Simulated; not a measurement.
**Sensitivity of the G0W0 gap of SrZrS3 (Pnma)**

Aim: change settings of a G0W0 run on SrZrS3 (Pnma) and see what moves.

Calculated with the unnamed code; G0W0 on LDA, plane waves, PAW.

## Step 1: The structure

The structure is orthorhombic, space group Pnma (No. 62). Conventional cell: a = 8.504 Å, b = 3.820 Å, c = 13.917 Å, α = 90.00°, β = 90.00°, γ = 90.00°. Nearest to Sr lie 9 S at 3.03 to 3.75 Å. Nearest to Zr lie 6 S at 2.45 to 2.62 Å. S has 2 Zr at 2.56 Å and 3 Sr at 3.11 to 3.35 Å nearest. S has 1 Zr at 2.45 Å and 4 Sr at 3.03 to 3.08 Å nearest. Nearest to S lie 3 Zr at 2.58 to 2.62 Å and 2 Sr at 3.05 to 3.75 Å. Farther neighbours and most contacts between anions are not listed.

Geometry: measured lattice cell, ions relaxed with LDA; the structure entry is the Materials Project's. The runs that relaxed it are not among those shown. The default PAW set here is soft_2. Its files were made with PBE.

## Step 2: The base run: 2×4×2 mesh, 1349 empty bands, screening to 120 eV

Now the one-shot GW correction: screening in the RPA, then the self-energy of the levels asked for.

input.yaml

```yaml
crystal:
  lattice:
    - [8.504, 0.0, 0.0]
    - [0.0, 3.82, 0.0]
    - [0.0, 0.0, 13.917]
  atoms:
    - { symbol: Sr, position: [0.0639569383, 0.25, 0.1809669861] }
    - { symbol: Sr, position: [0.9360430617, 0.75, 0.8190330139] }
    - { symbol: Sr, position: [0.5639569383, 0.25, 0.3190330139] }
    - { symbol: Sr, position: [0.4360430617, 0.75, 0.6809669861] }
    - { symbol: Zr, position: [0.6733195468, 0.75, 0.0554089213] }
    - { symbol: Zr, position: [0.1733195468, 0.75, 0.4445910787] }
    - { symbol: Zr, position: [0.8266804532, 0.25, 0.5554089213] }
    - { symbol: Zr, position: [0.3266804532, 0.25, 0.9445910787] }
    - { symbol: S, position: [0.6626736242, 0.75, 0.4842720432] }
    - { symbol: S, position: [0.2073510717, 0.25, 0.7845789962] }
    - { symbol: S, position: [0.4866046753, 0.25, 0.1053468256] }
    - { symbol: S, position: [0.9866046753, 0.25, 0.3946531744] }
    - { symbol: S, position: [0.3373263758, 0.25, 0.5157279568] }
    - { symbol: S, position: [0.0133953247, 0.75, 0.6053468256] }
    - { symbol: S, position: [0.1626736242, 0.75, 0.0157279568] }
    - { symbol: S, position: [0.7073510717, 0.25, 0.7154210038] }
    - { symbol: S, position: [0.2926489283, 0.75, 0.2845789962] }
    - { symbol: S, position: [0.7926489283, 0.75, 0.2154210038] }
    - { symbol: S, position: [0.8373263758, 0.25, 0.9842720432] }
    - { symbol: S, position: [0.5133953247, 0.75, 0.8946531744] }
kpoints:
  mp_grid: { grid: [2, 4, 2] }
hamiltonian:
  xc: lda
scf:
  occupations: { method: fixed }
gw:
  n_empty_bands: 1349
  ecut_chi: 120.0
  qp_bands: [v2, c2]
  qp_kpoints: band_edges
  screening: { model: contour_deformation }
```

Command:

```bash
> dft run input.yaml --threads 32 --pin off --max-ram 129024MiB --backend cuda --events-out ev --progress --plain --runs-dir out --devices 1 --max-vram 157GiB  # rebuilt from the run's record
```

Numbers of over 12 decimals in the logs are rounded to 6 here.

The log of the run:

```text
GPUs: using 1 of 1 available (devices: 1).
Engine: dft, aarch64-unknown-linux-gnu
Pseudopotentials: kind: paw
Pseudopotential: Sr, paw, valence charge 10, recommended cutoff 420 eV (normal), Sr.paw
Pseudopotential: Zr, paw, valence charge 12, recommended cutoff 420 eV (normal), Zr.paw
Pseudopotential: S, paw, valence charge 6, recommended cutoff 420 eV (normal), S.paw
Functional definition: SPW92
  exchange = slater_x
  correlation = pw_c
device memory: the entry about to start is reckoned to put 13.6 GiB on a device that reports 182.5 GiB free (of which the cap on the GPU budget leaves the run 157.0 GiB)
GPU FFT provider: cuFFT
GPU libraries: cuBLAS 13.8.1, cuFFT 12.4.0, cuSOLVER 12.3.2
GPU matrix products: emulated (plane waves: as basis.precision tells), large ones in fixed point in workspaces of 1.00 GiB
Crystal: 20 atoms, lattice volume = 452.098 Å³
Basis set: ecut = 420 eV, 8843 PW (Γ)
Bands: 100, of which v1, the nominal top of the filled ones, is band 80 counted from 1 (79 counted from 0)
Symmetry: 8 space group operations
Space group: Pnma (ITA 62), of the structure as read, at distance tolerance 7.7e-5 Å
k-points: 12 of 16
Non-local potential: Sr, projectors of the file, l = 0: 3, l = 1: 2, l = 2: 2
Non-local potential: Zr, projectors of the file, l = 0: 3, l = 1: 2, l = 2: 2, l = 3: 2
Non-local potential: S, projectors of the file, l = 0: 2, l = 1: 2, l = 2: 2
PAW form: soft (Blöchl's): semilocal exchange-correlation on the pseudo side does not see the compensation charge
PAW frozen core: Sr, regenerated for the run's functional, and the local potential with it (the file was generated under x = pbe(κ = 0.804, μ = 0.219515), c = pbe(β = 0.066725))
PAW frozen core: Zr, regenerated for the run's functional, and the local potential with it (the file was generated under x = pbe(κ = 0.804, μ = 0.219515), c = pbe(β = 0.066725))
PAW frozen core: S, regenerated for the run's functional, and the local potential with it (the file was generated under x = pbe(κ = 0.804, μ = 0.219515), c = pbe(β = 0.066725))
PAW one-centre angular grid: Sr, 110 points (default); XC on 64 Gauss nodes
PAW one-centre angular grid: Zr, 590 points (default); XC on 64 Gauss nodes
PAW one-centre angular grid: S, 110 points (default); XC on 64 Gauss nodes
Initial density: superposition of atomic densities (neutral atoms: chi_scale 0, normalization atom), corrected by the library's trained network
Initial wavefunctions: pseudopotential atomic-orbital guess
GPU buffer pool allocated for 155520 grid points (all kernels)
GPU transforms: local potential and band sums: pruned to the plane-wave sphere, on 60×25×96
Functional: x = slater, c = lda
[...]
Harris-Foulkes:  -40559.086028 eV  (|F-HF|=4.29e-9)
Internal energy: -40559.086028 eV  (E = F + TS)
E sigma→0 (E₀):  -40559.086028 eV
Fermi energy:    7.930449 eV
--- Per-component energies (eV) ---
  E_band       = -910.630069
  E_kinetic    = 3607.004719
  E_local      = -7336.296358  (includes V_loc(G=0)·N_el)
  E_nonlocal   = 1502.964643
  E_hartree    = 2179.964443
  E_xc         = -2492.632933
  E_vxc        = -2474.461128  (∫ρ·V_xc dr)
  E_paw        = -28607.786808  (= ΣΔE_a)
  E_vpaw       = -569.772075  (= ΣTr[D̂ρ^β])
  E_aug_tail   = 0.000101  (compensation charges beyond the density's cutoff)
  E_ewald      = -9416.800351
  E_core_change = 4.496516  (= ΣΔE_core)
  E_smearing   = -0.000000  (= −TS)
  E_closure    = 0.000000  (closes the sum)
  Σ components = -40559.086028   (vs F -40559.086028, Δ=0.00e0)
--- Band table (eV; the first three rows and the last of 12) ---
[... rows of the band table ...]
--- G₀W₀: contour deformation, 8 samples at zero and on the imaginary axis and 1 off it, 16 q-points, 1349 empty bands' worth ---
  eigenvalues of the whole cell's RPA ε∞ on this k-mesh (on a slab, of 1 + 4πα/V) = 7.1582, 7.4526, 10.5577; static W/v taken at q = 0 is 0.110547
  bands read: the sum over 1429 bands ends inside a degenerate multiplet in 10 slots, whose members it reads at an even weight; the widest, k=10: bands 1429 to 1432 (counted from 1) at 1/4 each
  gw.qp_kpoints: band_edges: 7 of 12 stored k-points solved, in 1 pass; an edge of the gap read off the rows below is read off those points alone
    valence top: of the k-points left out ik 2 came nearest to being solved in a further pass, in band 80 (counted from 1, as in the quasiparticle table): it holds the edge there only if its correction is more favourable than any solved in that band by at least 0.732 eV; those differ by 0.081 eV
    conduction bottom: of the k-points left out ik 3 came nearest to being solved in a further pass, in band 82 (counted from 1, as in the quasiparticle table): it holds the edge there only if its correction is more favourable than any solved in that band by at least 1.019 eV; those differ by 0.091 eV
    ik  band        ε_KS         Σx   Σc(E_QP)       V_xc       Z   E_QP_lin       E_QP  E_QP is
     0    79      7.7069   -17.7112     1.7276   -15.6203  0.7355     7.3394     7.3436  root
     0    80      7.9304   -18.0322     1.6489   -16.0246  0.7396     7.5683     7.5717  root
     0    81      8.3034    -8.6500    -4.2500   -13.5006  0.7616     8.9113     8.9040  root
     0    82      8.6335    -9.6807    -4.3039   -14.5686  0.7496     9.2248     9.2176  root
     1    79      7.8108   -17.8220     1.6622   -15.8032  0.7379     7.4507     7.4541  root
     1    80      7.8108   -17.8220     1.6622   -15.8032  0.7379     7.4507     7.4541  root
     1    81      8.4491    -9.0693    -4.2938   -13.9613  0.7568     9.0556     9.0474  root
     1    82      8.4491    -9.0693    -4.2938   -13.9613  0.7568     9.0556     9.0474  root
[...]
8    79      7.2068   -17.8792     1.9072   -15.5653  0.7367     6.7961     6.8002  root
     8    80      7.2068   -17.8792     1.9072   -15.5653  0.7367     6.7961     6.8002  root
     8    81      9.3826   -10.0139    -4.6975   -15.3861  0.7456    10.0692    10.0573  root
     8    82      9.3826   -10.0139    -4.6975   -15.3861  0.7456    10.0692    10.0573  root
[key lines of the parts left out:]
SCF converged after 8 iterations
Free energy (F): -40559.086028 eV
```

It took 51 s on 1 × NVIDIA GB200 with 32 threads of Arm Neoverse V2, shared host; peak memory 7.6 GiB.

In the SCF lines HF is the Harris–Foulkes energy and dr2 the Hartree energy of the density residual, in eV; the loop may stop once dr2 is under the threshold and the program's other checks hold. Hψ counts applications of the Hamiltonian.

Numbers from this step:

| Item | Value |
| --- | --- |
| bands summed | 1429 |
| RPA ε∞ on this mesh (eigenvalues) | 7.158, 7.453, 10.56 |
| plane waves in the screening matrix | 1349 |
| q-points in the mesh | 16 |
| G0W0 gap on the mesh | 1.332 eV |
| k of the valence top | 0, 0, 0 |
| k of the conduction bottom | 0, 0, 0 |
| starting gap on the mesh | 0.3730 eV |
| Z at the valence top | 0.7396 |
| Z at the conduction bottom | 0.7616 |
| least direct G0W0 gap on the computed points | 1.332 eV |

The gap on the mesh goes from 0.37 eV to 1.33 eV, a correction of +0.96 eV. Between the two edge states, bare exchange in place of the xc potential would open the gap by 6.86 eV, and correlation takes back 5.90 eV.

## Step 3: Variant: other PAW set

input.yaml: that of step 2 with these lines changed.

```diff
@@ -30,2 +30,3 @@
   xc: lda
+  pseudopotentials: { kind: paw, source: jth }
 scf:
@@ -33,4 +34,4 @@
 gw:
-  n_empty_bands: 1349
-  ecut_chi: 120.0
+  n_empty_bands: 1026
+  ecut_chi: 100
   qp_bands: [v2, c2]
```

The log of the run:

```text
Warning: <dir> the checks of this Sr dataset prove no rule for summing its radial tables, as where they were carried onto another mesh than they were made on, and Gregory's rule is taken, under which a leading mesh point left out moves its sums only by what lay on the interval it spanned. That does not make them correct, and they differ from Quantum ESPRESSO's on this file; a re-export a fraction of a mesh step off can move them. hamiltonian.pseudopotentials.radial_quadrature: simpson_from_first_knot sums it by `pw.x`'s rule; on a PAW file no value gives `pw.x`'s numbers. What more to know: hamiltonian.pseudopotentials.radial_quadrature, in the input reference
Warning: <dir> the checks of this Zr dataset prove no rule for summing its radial tables, as where they were carried onto another mesh than they were made on, and Gregory's rule is taken, under which a leading mesh point left out moves its sums only by what lay on the interval it spanned. That does not make them correct, and they differ from Quantum ESPRESSO's on this file; a re-export a fraction of a mesh step off can move them. hamiltonian.pseudopotentials.radial_quadrature: simpson_from_first_knot sums it by `pw.x`'s rule; on a PAW file no value gives `pw.x`'s numbers. What more to know: hamiltonian.pseudopotentials.radial_quadrature, in the input reference
[...]
SCF iter  10: F=-40501.909322 eV  HF=-40501.909322 eV  |F-HF|=4.07e-9  |Δ(HF+E_count)|=   3.06e-8  Δρ=1.24e-6  dr2=9.68e-9  ethr=6.25e-11  ⟨swp⟩=4.0  Hψ=2669  notcnv=0
SCF 1 converged in 10 iterations: F = -40501.909322 eV  dr2 = 9.68e-9
[...]
NSCF: frozen V_eff on 12 k-points
[...]
G₀W₀ screening: q 1/12
[... further progress lines ...]
SCF converged after 10 iterations
Free energy (F): -40501.909322 eV
[...]
Internal energy: -40501.909322 eV  (E = F + TS)
E sigma→0 (E₀):  -40501.909322 eV
Fermi energy:    7.955260 eV
[...]
--- Band table (eV; the first three rows and the last of 12) ---
[... rows of the band table ...]
[...]
0    79      7.7315   -17.7303     1.6676   -15.6451  0.7345     7.3099     7.3139  root
     0    80      7.9553   -18.0529     1.5853   -16.0513  0.7384     7.5354     7.5389  root
     0    81      8.3301    -8.6638    -4.1344   -13.4989  0.7627     9.0408     9.0307  root
     0    82      8.6591    -9.6947    -4.1966   -14.5698  0.7506     9.3476     9.3376  root
     1    79      7.8357   -17.8423     1.6025   -15.8290  0.7369     7.4211     7.4249  root
     1    80      7.8357   -17.8423     1.6025   -15.8290  0.7369     7.4211     7.4249  root
     1    81      8.4753    -9.0836    -4.1801   -13.9610  0.7579     9.1839     9.1727  root
     1    82      8.4753    -9.0836    -4.1801   -13.9610  0.7579     9.1839     9.1727  root
[...]
8    79      7.2331   -17.8994     1.8584   -15.5907  0.7356     6.7779     6.7828  root
     8    80      7.2331   -17.8994     1.8584   -15.5907  0.7356     6.7779     6.7828  root
     8    81      9.4107   -10.0278    -4.5641   -15.3882  0.7470    10.2238    10.2070  root
     8    82      9.4107   -10.0278    -4.5641   -15.3882  0.7470    10.2238    10.2070  root
```

Elapsed: 45 s, on 1 × NVIDIA GB200 with 32 threads; peak memory 14 GiB.

The G0W0 gap on the mesh is 1.492 eV.

Against the base:

```
              setting         base  variant
                files  default PAW  JTH PAW
          empty bands         1349     1026
screening cutoff (eV)        120.0      100
```

```csv
quantity,variant,base
starting gap on the mesh,0.375,0.373
G0W0 gap on the mesh,1.492,1.332
least direct G0W0 gap on the computed points,1.492,1.332
Z at the valence top,0.738,0.740
Z at the conduction bottom,0.763,0.762
```

## Step 4: Outcome

| Item | Value |
| --- | --- |
| base | 1.33 eV, 51 s |
| other PAW set | 1.49 eV, 45 s |

What this shows: Other PAW set: the gap moves by +0.16 eV (the plane-wave cutoff goes from 420 to 990 eV). The variant differs from the base in files, empty bands and screening cutoff together, so the change can't be laid to one of them. All runs here use a coarse mesh and modest cutoffs; they test settings and are not final values. The 2×4×2 mesh is coarse for this cell (its supercell is 15 Å along the shortest edge). The RPA ε∞ on it, from the LDA start, is 7.16, 7.45 and 10.56; such meshes misread the long-range screening, most where the gap is narrow. The many-body steps are scalar-relativistic: spin-orbit coupling is not in them.

[Paths, hosts, dates, memory and timing lines, banners, echoed tables and standing remarks are left out of the program output.]

[Logs are printed without paths, hosts, clocks, repeated set-up lines and the standing remarks that a program may print on its own settings, such as how far it seeks lower states.]

[Runs of the session that timed out or met a known fault of the program may be left out.]

[Cells called generated may have been cut or substituted from an entry of the Crystallography Open Database or the Materials Project.]

[Hosts, paths, dates, database ids (printed as entryN), source tags and the programs' standing remarks are cut or masked in the printed files.]
